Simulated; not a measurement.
# AlAs (F-43m): modes against uniaxial strain along [001], part 3 of 3

Aim: how do the optical modes of AlAs (F-43m) shift and split under this strain?

DFT PBE, scalar-relativistic, plane waves, PAW; PAW set soft_1.

So far, mean high-frequency dielectric constant: step 4 (modes at rest) 9.49; step 6 (strain 4 %) 9.68.

**7. A member of the series: uniaxial strain of -4 % along [001]**

The cell takes a uniaxial strain of -4 % along [001]. The strained length and the angles are held, while the rest of the cell and the atoms relax.

The input, input.yaml:

```yaml
crystal:
  lattice:
    - [0.0, 2.8928655003, 2.7494585099]
    - [2.8928655003, 0.0, 2.7494585099]
    - [2.8928655003, 2.8928655003, 0.0]
  atoms:
    - { symbol: Al, position: [0.0, 0.0, 0.0] }
    - { symbol: As, position: [0.75, 0.75, 0.75] }
  conventional_axes: [[-1, 1, 1], [1, -1, 1], [1, 1, -1]]
kpoints:
  mp_grid: { grid: [12, 12, 12] }
hamiltonian:
  xc: pbe
  pseudopotentials: { kind: paw, paw: { folder: soft_1 } }
scf:
  occupations: { method: fixed }
output:
  forces: true
  stress: true
  eigenvalues: true
relax:
  adjacent_minimum: "off"
  f_tol: 0.001
  max_steps: 60
  cell: { stress_tol: 0.01, fix: [c, angles] }
```

Launch:

```bash
$ dft run input.yaml --threads 4 --pin off --max-ram 10240MiB --backend cpu --events-out ev --progress --plain --runs-dir out
```

Numbers of over 12 decimals in the logs are rounded to 6 here.

What it wrote:

```text
[...]
Crystal: 2 atoms, lattice volume = 46.019 Å³
Basis set: ecut = 420 eV, 925 PW (Γ), exchange–correlation on 54×54×60 points (8 copies of the dense FFT grid, shifted against one another)
Bands: 13, of which v1, the nominal top of the filled ones, is band 9 counted from 1 (8 counted from 0)
Symmetry: 8 space group operations
[...]
k-points: 163 of 1728 (time reversal used)
[...]
k-point 162: bands = [... 5 lower, -3.8603, 0.7717, 3.5357, 3.5357, 7.2068, 7.8541, 15.9744, 15.9744]
--- Relaxed structure (3 steps of the walk, 3 accepted, 1 SCFs on fresh bases) ---
[...]
cell:  # Å, volume = 46.3413 Å³
    - [0, 2.902989, 2.7494585099]
    - [2.902989, 0, 2.7494585099]
    - [2.902989, 2.902989, 0]
  atoms:
    - { symbol: Al, position: [0, 0, 0] }
    - { symbol: As, position: [0.750000, 0.750000, 0.750000] }
[key lines of the parts left out:]
SCF converged after 5 iterations
Free energy (F): -5394.608103 eV
Fermi energy:    6.045552 eV
P = ⅓ Tr σ = 0.8797 GPa (8.797 kbar)
```

Wall time 9.8 s (4 threads of Arm Neoverse V2, shared host); peak memory 0.44 GiB; 38 s of CPU time.

The steps of the relaxation:

| step | energy less that of the first step (eV) | largest force component (eV/Å) | pressure (GPa) | volume (Å³) |
| --- | --- | --- | --- | --- |
| 1 | 0.0000 | 0.0000 | 1.39 | 46.02 |
| 2 | -0.0005 | 0.0000 | 0.95 | 46.30 |
| 3 | -0.0005 | 0.0000 | 0.88 | 46.34 |
| 4* | -0.0006 | 0.0000 | 0.88 | 46.34 |

Relaxation steps marked * repeat the geometry before them on a plane-wave basis chosen anew for their cell, so energy and pressure can jump there.

The run keeps the 8 symmetry operations that it works with, so distortions that break them were not tested.

| conventional cell, symmetrised | before | after | change |
| --- | --- | --- | --- |
| a (Å) | 4.091 | 4.105 | +0.3 % |
| b (Å) | 4.091 | 4.105 | +0.3 % |
| c (Å) | 5.499 | 5.499 | +0.0 % |
| volume (Å³/atom) | 23.01 | 23.17 | +0.7 % |

Final coordinates:

```xyz
2
Lattice="0.0000 2.9030 2.7495 2.9030 0.0000 2.7495 2.9030 2.9030 0.0000" Properties=species:S:1:pos:R:3 pbc="T T T"
Al    0.0000    0.0000    0.0000
As    4.3545    4.3545    4.1242
```

Numbers from this step:

```yaml
pressure: 0.8797 GPa
gap_on_the_k_mesh: 1.161 eV
volume_per_atom: 23.17 Å³
```

The forces vanish by symmetry.

The cell grew by 0.7 % in volume.

**8. Modes of this member: uniaxial strain of -4 % along [001]**

The zone-centre modes follow for uniaxial strain of -4 % along [001], with the response to a field.

input.yaml, the sections that differ from step 7:

```yaml
crystal:
  lattice:
    - [0.0, 2.9029885275, 2.7494585099]
    - [2.9029885275, 0.0, 2.7494585099]
    - [2.9029885275, 2.9029885275, 0.0]
  atoms:
    - { symbol: Al, position: [0.0, 0.0, 0.0] }
    - { symbol: As, position: [0.75, 0.75, 0.75] }
output:
  eigenvalues: true
phonons:
  method: dfpt
  dielectric: true
  rigid_motions: translations
# kpoints, hamiltonian, scf: as in step 7
# relax: removed
```

What it wrote:

```text
[...]
Crystal: 2 atoms, lattice volume = 46.341 Å³
Basis set: ecut = 420 eV, 925 PW (Γ), exchange–correlation on 60×60×60 points (8 copies of the dense FFT grid, shifted against one another)
Bands: 13, of which v1, the nominal top of the filled ones, is band 9 counted from 1 (8 counted from 0)
Symmetry: 8 space group operations
k-points: 868 of 1728 (irreducible under 1 space group operation, time reversal used)
[...]
optical modes at Γ + LO–TO along q̂ = [1.0000, 0.0000, 0.0000]:
      ω (cm⁻¹)  modes    IR ((D/Å)²/amu)
[...]
optical modes at Γ + LO–TO along q̂ = [0.0000, 1.0000, 0.0000]:
      ω (cm⁻¹)  modes    IR ((D/Å)²/amu)
[...]
351.28      1             5.8526
        389.22      1             5.8526
  optical modes at Γ + LO–TO along q̂ = [0.0000, 0.0000, 1.0000]:
      ω (cm⁻¹)  modes    IR ((D/Å)²/amu)
        351.28      2            11.7052
        377.67      1             4.6476
[key lines of the parts left out:]
SCF converged after 8 iterations
Free energy (F): -5394.608103 eV
Fermi energy:    6.045554 eV
```

Wall time 2 min (4 threads); peak memory 2 GiB; 7.6 min of CPU time.

Numbers from this step:

```
sum-rule residual before enforcement                    : 1.17e-4 eV/Å²
miss of the charge sum rule                             : 1.71e-4 e
estimated error of the dielectric tensor                : 0.02821
estimated error of the Born charges                     : 0.01577 e
highest optical mode at the zone centre (no LO-TO term) : 351.3 cm⁻¹
lowest optical zone-centre mode                         : 345.8 cm⁻¹
mean high-frequency dielectric constant                 : 9.486
largest Born charge (third of the trace)                : 2.162 e
mean static dielectric constant                         : 11.54
top of the zone-centre spectrum with the field          : 389.2 cm⁻¹
```

Without the LO-TO term. Patterns of degenerate modes are one choice out of their space. The modes at Γ (shares of kinetic energy by element, %):

| mode | frequency (cm⁻¹) | symmetry | Al % | As % |
| --- | --- | --- | --- | --- |
| 1 | 0.0 | acoustic | 26 | 74 |
| 2 | 0.0 | acoustic | 26 | 74 |
| 3 | 0.0 | acoustic | 26 | 74 |
| 4 | 345.8 | B2 | 74 | 26 |
| 5 | 351.3 | E | 74 | 26 |
| 6 | 351.3 | E | 74 | 26 |

Transverse modes. Infrared lines, with heights relative to the strongest:

| position (cm⁻¹) | label | relative intensity |
| --- | --- | --- |
| 346 | B2 | 40 |
| 351 | E | 100 |

Without the LO-TO term the lowest optical mode is real, 346 cm⁻¹, and the highest lies at 351.3 cm⁻¹.

The log warns of the k mesh: “the force constants stand on the 12×12×12 k-mesh, whose period is 13.25 times the interband length at k = (0.0000, 0.0000, 0.0000), direct gap 1.702 eV, under 14: take them and everything formed from them as unconverged”. So the frequencies of this run count as unconverged too.

**9. The series together**

The members are set side by side, also those not shown above.

Stress is positive in compression; energies are extrapolated to zero smearing, and E0 is that at rest; the axis is the direction of the strain; the edges not held and the atoms are relaxed in each cell. State of the crystal along the series:

| strain (%) | stress along the axis (GPa) | free strain along [100] (%) | free strain along [010] (%) | E - E0 (meV/atom) | gap on mesh (eV) | ε∞ along the axis | ε∞ across the axis, mean | ε0 along the axis | ε0 across the axis, mean | largest Born charge in size, a third of the trace (e) | top mode with the field, highest of q along x, y and z (cm⁻¹) |
| --- | --- | --- | --- | --- | --- | --- | --- | --- | --- | --- | --- |
| -4 | 2.633 | 1.361 | 1.361 | 8.132 | 1.161 | 9.287 | 9.586 | 11.08 | 11.77 | 2.162 | 389.2 |
| -3 | 2.028 | 1.007 | 1.007 | 4.633 | 1.244 | 9.322 | 9.546 | 11.17 | 11.69 | 2.16 | 387.4 |
| -2 | 1.387 | 0.6627 | 0.6627 | 2.085 | 1.329 | 9.368 | 9.517 | 11.28 | 11.63 | 2.159 | 385.5 |
| -1 | 0.712 | 0.3277 | 0.3277 | 0.5284 | 1.416 | 9.425 | 9.5 | 11.41 | 11.59 | 2.16 | 383.4 |
| 0 | 0.006168 | 0 | 0 | 0 | 1.505 | 9.494 | 9.494 | 11.56 | 11.56 | 2.162 | 381.2 |
| 1 | -0.7376 | -0.3103 | -0.3103 | 0.5328 | 1.469 | 9.574 | 9.5 | 11.73 | 11.55 | 2.166 | 381.4 |
| 2 | -1.506 | -0.615 | -0.615 | 2.157 | 1.434 | 9.665 | 9.517 | 11.92 | 11.55 | 2.17 | 381.3 |
| 3 | -2.3 | -0.9091 | -0.9091 | 4.899 | 1.398 | 9.767 | 9.545 | 12.12 | 11.57 | 2.176 | 381 |
| 4 | -3.117 | -1.192 | -1.192 | 8.783 | 1.363 | 9.881 | 9.587 | 12.35 | 11.61 | 2.183 | 380.4 |

Without the LO-TO term; optical modes are counted from below at rest and tracked from member to member by their patterns, and modes that stay within 0.3 cm⁻¹ of each other stand once; labels, where given, are those at rest; the edges not held and the atoms are relaxed in each cell. Optical modes along the series:

| strain (%) | optical mode 1 T2, doublet (cm⁻¹) | optical mode 2 T2, singlet (cm⁻¹) |
| --- | --- | --- |
| -4 | 351.3 | 345.8 |
| -3 | 350.1 | 346.1 |
| -2 | 348.6 | 346.2 |
| -1 | 347.1 | 345.9 |
| 0 | 345.4 | 345.4 |
| 1 | 343.5 | 344.5 |
| 2 | 341.5 | 343.4 |
| 3 | 339.3 | 342 |
| 4 | 337 | 340.2 |

Value and slope at zero strain of a cubic (a lower polynomial where under five rows exist) through the rows within 2 % of rest. Slopes at rest:

| mode | frequency (cm⁻¹) | shift per percent of strain (cm⁻¹) | shift per GPa of compressive stress (cm⁻¹) |
| --- | --- | --- | --- |
| optical mode 1 T2, doublet | 345.4 | -1.81 | 2.49 |
| optical mode 2 T2, singlet | 345.4 | -0.69 | 0.96 |

**10. Outcome**

- members: 9
- highest optical mode at the zone centre (no LO-TO term), at rest: 345.4 cm⁻¹
- Young’s modulus along [001]: 72.5 GPa
- optical mode 1 T2, doublet, shift per percent: -1.81 cm⁻¹
- optical mode 2 T2, singlet, shift per percent: -0.69 cm⁻¹

The stress changes by 0.73 GPa for each percent, a Young’s modulus of 73 GPa along [001]. For each percent the free edge responds with -0.32 %. The strain lowers the symmetry: the level at 345.4 cm⁻¹ splits, into 351.3 and 345.8 cm⁻¹ at -4 %. Within 2 % of rest optical mode 2 T2, singlet bends away from a straight line, so a single slope holds only near rest. The fastest shift in the table of slopes is -1.8 cm⁻¹ for each percent (optical mode 1 T2, doublet), or 2.5 cm⁻¹ for each GPa of compressive stress. For small strain, the measured shift of a line that Raman or infrared light can see, divided by its slope, estimates the stress, if the state of stress is of this kind. For infrared-active modes these slopes hold for the transverse lines; longitudinal ones carry the field and shift otherwise. With the field response the log warns that the k mesh is coarse for the force constants too, so the frequencies are to be taken as unconverged. These are harmonic frequencies at zero temperature: anharmonic shifts, linewidths and thermal expansion are left out. Only the zone centre was solved, so an instability at another wavevector cannot show here.

[Logs are printed without paths, hosts, clocks, repeated set-up lines and the standing remarks that a program may print on its own settings, such as how far it seeks lower states.]

[Hosts, paths, dates, database ids (printed as entryN), source tags and the programs' standing remarks are cut or masked in the printed files.]
